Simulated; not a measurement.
# Band gap of GaCuSe2 (I-42d) from density functionals to GW

Which level of theory is worth its cost for the gap of GaCuSe2 (I-42d)?

Program: an electronic-structure code. Level of theory: density functionals, hybrids and G0W0, plane waves, PAW. Results are calculated unless marked as measured.

**The experiments to reproduce.**

- Gap 1.7 eV: thermal gap from Hall coefficient in intrinsic region, perpendicular to c; temperature-dependent Hall effect; bulk crystal (n-type Bridgman-grown single crystal) (“Growth and anisotropy of transport properties of CuGaSe2 single crystals”, 2018, pmc:6251020).

- Gap 1.72 eV: thermal gap from intrinsic conductivity perpendicular to c, 380-530 K; temperature-dependent electrical conductivity; bulk crystal (n-type Bridgman-grown single crystal) (“Growth and anisotropy of transport properties of CuGaSe2 single crystals”, 2018, pmc:6251020).

This is a report of a sequence of runs, with most program output left out.

In doubt: one-shot GW on d or f shells is unsure (steps 6, 7), so the values of those runs are not to be relied on; masses and optical values from hybrid runs of this build are listed as unsure (step 7), which bears on the screening that GW takes from such a start.

### 1. The structure

The structure is tetragonal, space group I-42d (No. 122). The conventional cell has a = 5.619 Å, b = 5.619 Å, c = 11.026 Å, α = 90.00°, β = 90.00°, γ = 90.00°. Nearest to Ga lie 4 Se at 2.42 Å. Nearest to Cu lie 4 Se at 2.42 Å. Se has 2 Ga at 2.42 Å and 2 Cu at 2.42 Å nearest. Farther neighbours and most contacts between anions are not listed.

Structure file:

```cif
data_structure
_symmetry_space_group_name_H-M 'I-42d'
_symmetry_Int_Tables_number 122
_cell_length_a 5.6191
_cell_length_b 5.6191
_cell_length_c 11.0260
_cell_angle_alpha 90.000
_cell_angle_beta 90.000
_cell_angle_gamma 90.000
_cell_volume 348.14
loop_
_atom_site_label
_atom_site_type_symbol
_atom_site_symmetry_multiplicity
_atom_site_Wyckoff_symbol
_atom_site_fract_x
_atom_site_fract_y
_atom_site_fract_z
_atom_site_occupancy
Ga1 Ga 4 b 0.50000 0.50000 0.00000 1
Cu1 Cu 4 a 0.00000 0.00000 0.00000 1
Se1 Se 8 d 0.25062 0.25000 0.12500 1
```

The cell and positions come from the Crystallography Open Database and are kept as given unless a step says otherwise.

### 2. PBE on the 6×6×6 mesh

The cheap functional maps the bands first; the places of the edges decide which points the dearer methods must see.

This step: DFT, PBE, plane waves, PAW; PAW set soft_1.

input.yaml reads:

```yaml
crystal:
  lattice:
    - [-2.80955, 2.80955, 5.513]
    - [2.80955, -2.80955, 5.513]
    - [2.80955, 2.80955, -5.513]
  atoms:
    - { symbol: Ga, position: [0.5, 0.5, 0.0] }
    - { symbol: Ga, position: [0.25, 0.75, 0.5] }
    - { symbol: Cu, position: [0.0, 0.0, 0.0] }
    - { symbol: Cu, position: [0.75, 0.25, 0.5] }
    - { symbol: Se, position: [0.375, 0.37562, 0.50062] }
    - { symbol: Se, position: [0.62438, 0.125, 0.99938] }
    - { symbol: Se, position: [0.875, 0.87438, 0.49938] }
    - { symbol: Se, position: [0.12562, 0.625, 0.00062] }
kpoints:
  mp_grid: { grid: [6, 6, 6] }
  band_path:
    path:
      - [[0.0, 0.0, 0.0], [0.0, 0.0, 0.5], [0.25, 0.25, 0.25], [0.0, 0.5, 0.0], [0.0, 0.0, 0.0], [0.5, 0.5, -0.5], [0.31492883, 0.68507117, -0.31492883]]
      - [[-0.31492883, 0.31492883, 0.31492883], [0.0, 0.0, 0.0]]
      - [[0.0, 0.0, 0.5], [-0.12985765, 0.12985765, 0.5]]
      - [[0.5, 0.5, -0.12985765], [0.5, 0.5, -0.5]]
    npoints: 10
hamiltonian:
  xc: pbe
  pseudopotentials: { kind: paw, paw: { folder: soft_1 } }
scf:
  occupations: { method: fermi_dirac, width: 0.02 }
  n_extra_bands: 6
output:
  eigenvalues: true
  forces: true
  stress: true
  write_density: true
  write_potential: true
  elf: true
  volumetric_format: npy
```

Run with:

```
> dft run input.yaml --threads 3 --pin off --max-ram 92160MiB --backend cuda --events-out ev --progress --plain --runs-dir out --devices 1 --max-vram 13GiB
```

Elapsed: 16 s, on 1 × NVIDIA H100 80GB HBM3 (shared by 6 runs) with 3 threads of AMD EPYC 7R13 (Zen 3), shared host; peak memory 1.1 GiB; 30 s of CPU time.

Numbers from this step:

| Quantity | Value |
| --- | --- |
| pressure | 2.849 GPa |
| filled bands | 64 |
| gap | 0.2338 eV |
| valence top at | Γ |
| conduction bottom at | Γ |
| least direct gap | 0.2338 eV |

The gap is direct, at Γ.

### 3. PBE+SOC on the 6×6×6 mesh

The many-body steps leave out spin-orbit coupling, so its effect is taken from a two-component run, with twice the bands.

This step: DFT, PBE with spin-orbit coupling, plane waves, PAW; PAW set soft_1.

input.yaml reads:

```yaml
crystal:
  lattice:
    - [-2.80955, 2.80955, 5.513]
    - [2.80955, -2.80955, 5.513]
    - [2.80955, 2.80955, -5.513]
  atoms:
    - { symbol: Ga, position: [0.5, 0.5, 0.0] }
    - { symbol: Ga, position: [0.25, 0.75, 0.5] }
    - { symbol: Cu, position: [0.0, 0.0, 0.0] }
    - { symbol: Cu, position: [0.75, 0.25, 0.5] }
    - { symbol: Se, position: [0.375, 0.37562, 0.50062] }
    - { symbol: Se, position: [0.62438, 0.125, 0.99938] }
    - { symbol: Se, position: [0.875, 0.87438, 0.49938] }
    - { symbol: Se, position: [0.12562, 0.625, 0.00062] }
kpoints:
  mp_grid: { grid: [6, 6, 6] }
  band_path:
    path:
      - [0.0, 0.0, 0.0]
      - [0.0, 0.0, 0.5]
      - [0.25, 0.25, 0.25]
      - [0.0, 0.5, 0.0]
      - [0.5, 0.5, -0.5]
      - [0.31492883, 0.68507117, -0.31492883]
      - [-0.31492883, 0.31492883, 0.31492883]
      - [-0.12985765, 0.12985765, 0.5]
    npoints: 1
hamiltonian:
  xc: pbe
  pseudopotentials: { kind: paw_fr, paw: { folder: soft_1 } }
scf:
  occupations: { method: fermi_dirac, width: 0.02 }
  n_extra_bands: 12
magnetization:
  noncollinear: true
  spin_orbit: true
output:
  eigenvalues: true
  forces: true
  stress: true
```

Run time: 19 s. Hardware: 1 × NVIDIA H100 80GB HBM3 (shared by 6 runs) with 3 threads; peak memory 1.2 GiB; 35 s of CPU time.

This step gave:

```
pressure             : 2.859 GPa
gap                  : 0.2018 eV
valence top at       : Γ
conduction bottom at : Γ
least direct gap     : 0.2018 eV
```

The gap stands −0.03 eV against PBE.

### 4. r2SCAN on the 6×6×6 mesh

The meta-GGA depends on the orbitals through the kinetic-energy density, which usually opens the gap somewhat.

This step: DFT, r2SCAN, plane waves, PAW; PAW set soft_1.

Edit input.yaml of step 3 so:

```diff
@@ -28,10 +28,7 @@
 hamiltonian:
-  xc: pbe
-  pseudopotentials: { kind: paw_fr, paw: { folder: soft_1 } }
+  xc: r2scan
+  pseudopotentials: { kind: paw, paw: { folder: soft_1 } }
 scf:
-  occupations: { method: fermi_dirac, width: 0.02 }
-  n_extra_bands: 12
-magnetization:
-  noncollinear: true
-  spin_orbit: true
+  occupations: { method: fixed }
+  n_extra_bands: 6
 output:
```

Run time: 19 s. Hardware: 1 × NVIDIA H100 80GB HBM3 (shared by 6 runs) with 3 threads; peak memory 1.3 GiB.

Numbers from this step:

- pressure: 0.3141 GPa
- gap: 0.6336 eV
- valence top at: Γ
- conduction bottom at: Γ
- least direct gap: 0.6336 eV

The gap stands +0.40 eV against PBE.

### 5. HSE06 on the 4×4×4 mesh

The screened hybrid is the usual rung above semilocal functionals: a quarter of exact exchange, cut off beyond a few ångström.

This step: DFT, HSE06, plane waves, PAW; PAW set soft_1.

Edit input.yaml of step 4 so:

```diff
@@ -15,3 +15,3 @@
 kpoints:
-  mp_grid: { grid: [6, 6, 6] }
+  mp_grid: { grid: [4, 4, 4] }
   band_path:
@@ -28,3 +28,3 @@
 hamiltonian:
-  xc: r2scan
+  xc: hse06
   pseudopotentials: { kind: paw, paw: { folder: soft_1 } }
@@ -35,3 +35 @@
   eigenvalues: true
-  forces: true
-  stress: true
```

Wall time 69 s (1 × NVIDIA H100 80GB HBM3 (shared by 6 runs) with 3 threads); peak memory 1.8 GiB.

This step gave:

```yaml
gap: 1.430 eV
valence_top_at: Γ
conduction_bottom_at: Γ
least_direct_gap: 1.430 eV
```

The gap stands +1.20 eV against PBE.

### 6. G0W0@PBE, 4×4×4 mesh, 1035 empty bands, screening to 190 eV, PAW set soft_1 files

Now the one-shot GW correction: screening in the RPA, then the self-energy of the levels asked for. This step takes PAW set soft_1 files.

This step: G0W0 on PBE, plane waves, PAW; PAW set soft_1.

input.yaml reads:

```yaml
crystal:
  lattice:
    - [-2.80955, 2.80955, 5.513]
    - [2.80955, -2.80955, 5.513]
    - [2.80955, 2.80955, -5.513]
  atoms:
    - { symbol: Ga, position: [0.5, 0.5, 0.0] }
    - { symbol: Ga, position: [0.25, 0.75, 0.5] }
    - { symbol: Cu, position: [0.0, 0.0, 0.0] }
    - { symbol: Cu, position: [0.75, 0.25, 0.5] }
    - { symbol: Se, position: [0.375, 0.37562, 0.50062] }
    - { symbol: Se, position: [0.62438, 0.125, 0.99938] }
    - { symbol: Se, position: [0.875, 0.87438, 0.49938] }
    - { symbol: Se, position: [0.12562, 0.625, 0.00062] }
kpoints:
  mp_grid: { grid: [4, 4, 4] }
hamiltonian:
  xc: pbe
  pseudopotentials: { kind: paw, paw: { folder: soft_1 } }
scf:
  occupations: { method: fixed }
gw:
  n_empty_bands: 1035
  ecut_chi: 190.0
  qp_bands: [v2, c2]
  qp_kpoints: band_edges
  screening: { model: contour_deformation }
```

Run time: 7.5 min. Hardware: 1 × NVIDIA H100 80GB HBM3 (shared by 6 runs) with 3 threads; peak memory 5 GiB; 15 min of CPU time.

This step gave:

| Property | Result |
| --- | --- |
| bands summed | 1099 |
| RPA ε∞ on this mesh (eigenvalues) | 45.69, 45.69, 136.1 |
| plane waves in the screening matrix | 1033 |
| G0W0 gap on the mesh | 0.6538 eV |
| k of the valence top | 0, 0, 0 |
| k of the conduction bottom | 0, 0, 0 |
| starting gap on the mesh | 0.2316 eV |
| least direct G0W0 gap on the computed points | 0.6538 eV |

The gap on the mesh goes from 0.23 eV to 0.65 eV, a correction of +0.42 eV. Between the two edge states, bare exchange in place of the xc potential would open the gap by 8.64 eV, and correlation takes back 8.22 eV.

### 7. G0W0@HSE06, 4×4×4 mesh, 1035 empty bands, screening to 190 eV, PAW set soft_1 files

The same correction from a different start measures what one shot leaves open.

This step: G0W0 on HSE06, plane waves, PAW; PAW set soft_1.

Edit input.yaml of step 6 so:

```diff
@@ -17,3 +17,3 @@
 hamiltonian:
-  xc: pbe
+  xc: hse06
   pseudopotentials: { kind: paw, paw: { folder: soft_1 } }
```

The job ended after 6.5 min (1 × NVIDIA H100 80GB HBM3 (shared by 6 runs) with 3 threads; peak memory 5.2 GiB).

This step gave:

```
bands summed                                 : 1099
RPA ε∞ on this mesh (eigenvalues)            : 6.953, 6.953, 7.114
plane waves in the screening matrix          : 1033
G0W0 gap on the mesh                         : 1.340 eV
k of the valence top                         : 0, 0, 0
k of the conduction bottom                   : 0, 0, 0
starting gap on the mesh                     : 1.430 eV
least direct G0W0 gap on the computed points : 1.340 eV
```

Against the run with 4×4×4 mesh, 1035 empty bands, screening to 190 eV, PAW set soft_1 files on PBE, the gap moves by +0.69 eV, while the start moved by +1.20 eV.

### 8. All levels together

Times are wall times on 1 × NVIDIA H100 80GB HBM3 (shared by 6 runs) with 3 threads of AMD EPYC 7R13 (Zen 3), shared host, good to a factor of about two. G0W0 rows are gaps on the mesh, lowered by the amount that the mesh misses the start's edges, a rough step that assumes the same correction there, and left as they are where G0W0 moved an edge. Each GW time includes its own self-consistent start, and the row with a band path holds that path's cost.

```
     level   mesh  empty bands, cutoff  gap (eV)  least direct gap (eV)     time
       PBE  6×6×6                    -      0.23                   0.23     16 s
   PBE+SOC  6×6×6                    -      0.20                   0.20     19 s
    r2SCAN  6×6×6                    -      0.63                   0.63     19 s
     HSE06  4×4×4                    -      1.43                   1.43     69 s
  G0W0@PBE  4×4×4         1035, 190 eV      0.65                      -  7.5 min
G0W0@HSE06  4×4×4         1035, 190 eV      1.34                      -  6.5 min
```

### 9. Summary of results

```yaml
pbe: 0.23 eV
pbe_soc: 0.20 eV
r2scan: 0.63 eV
hse06: 1.43 eV
g0w0_pbe: 0.65 eV (1099 bands)
g0w0_hse06: 1.34 eV (1099 bands)
how_g0w0_is_read: gap on the mesh, lowered by the amount that the mesh misses the start's edges, a rough step that assumes the same correction there
known_limits: not at the basis limit; mesh may overstate the screening; d shell near the gap, gap tends to lie low; no spin-orbit coupling; coarse k mesh
```

In words: No level comes within 0.25 eV of the measured gap. Of the functionals, r2SCAN lies nearest G0W0@PBE (−0.02 eV), at 0.042 times its time. The G0W0 values span 0.69 eV over their starting points, which themselves span 1.20 eV. Spin-orbit coupling changes the PBE gap by −0.03 eV; only rows marked SOC hold it. Against experiment, by G0W0@PBE: the gap of 0.65 eV lies −1.05 eV from the measured 1.7 eV (transport, 2018); the gap of 0.65 eV lies −1.07 eV from the measured 1.72 eV (transport, 2018). Against 1.71 eV, taken from the reports other than exciton lines (an optical edge can lie above the fundamental gap where that is forbidden), the errors run: HSE06 −0.28, G0W0@HSE06 −0.37, G0W0@PBE −1.06, r2SCAN −1.08, PBE −1.48, PBE+SOC −1.51 eV. The calculation has static nuclei and no excitons; a measured gap holds zero-point and thermal motion, which mostly lowers it. Bands and cutoff are finite, so the gap is not at the basis limit. The miss can reach some tenths of an eV and take either sign; the mesh is an error of its own. The 4×4×4 mesh is coarse for this cell (its supercell is 27 Å along the shortest edge). The RPA ε∞ on it, from the PBE start, is 45.69 and 136.09; such meshes misread the long-range screening, most where the gap is narrow. For the PBE start: The RPA ε∞ on this mesh reaches over 25; with a narrow direct gap a coarse mesh can overstate it, and the correction is then too small. A d shell, filled or nearly so, lies near the gap. One-shot GW converges very slowly in bands there, not always from below, and on a semilocal start the gap tends to come out low; starts rich in exact exchange can overshoot instead.

[Paths, hosts, dates, memory and timing lines, banners, echoed tables and standing remarks are left out of the program output.]

[Logs are printed without paths, hosts, clocks, repeated set-up lines and the standing remarks that a program may print on its own settings, such as how far it seeks lower states.]

[Runs of the session that timed out or met a known fault of the program may be left out.]

[Cells called generated may have been cut or substituted from an entry of the Crystallography Open Database or the Materials Project.]

[Hosts, paths, dates, database ids (printed as entryN), source tags and the programs' standing remarks are cut or masked in the printed files.]
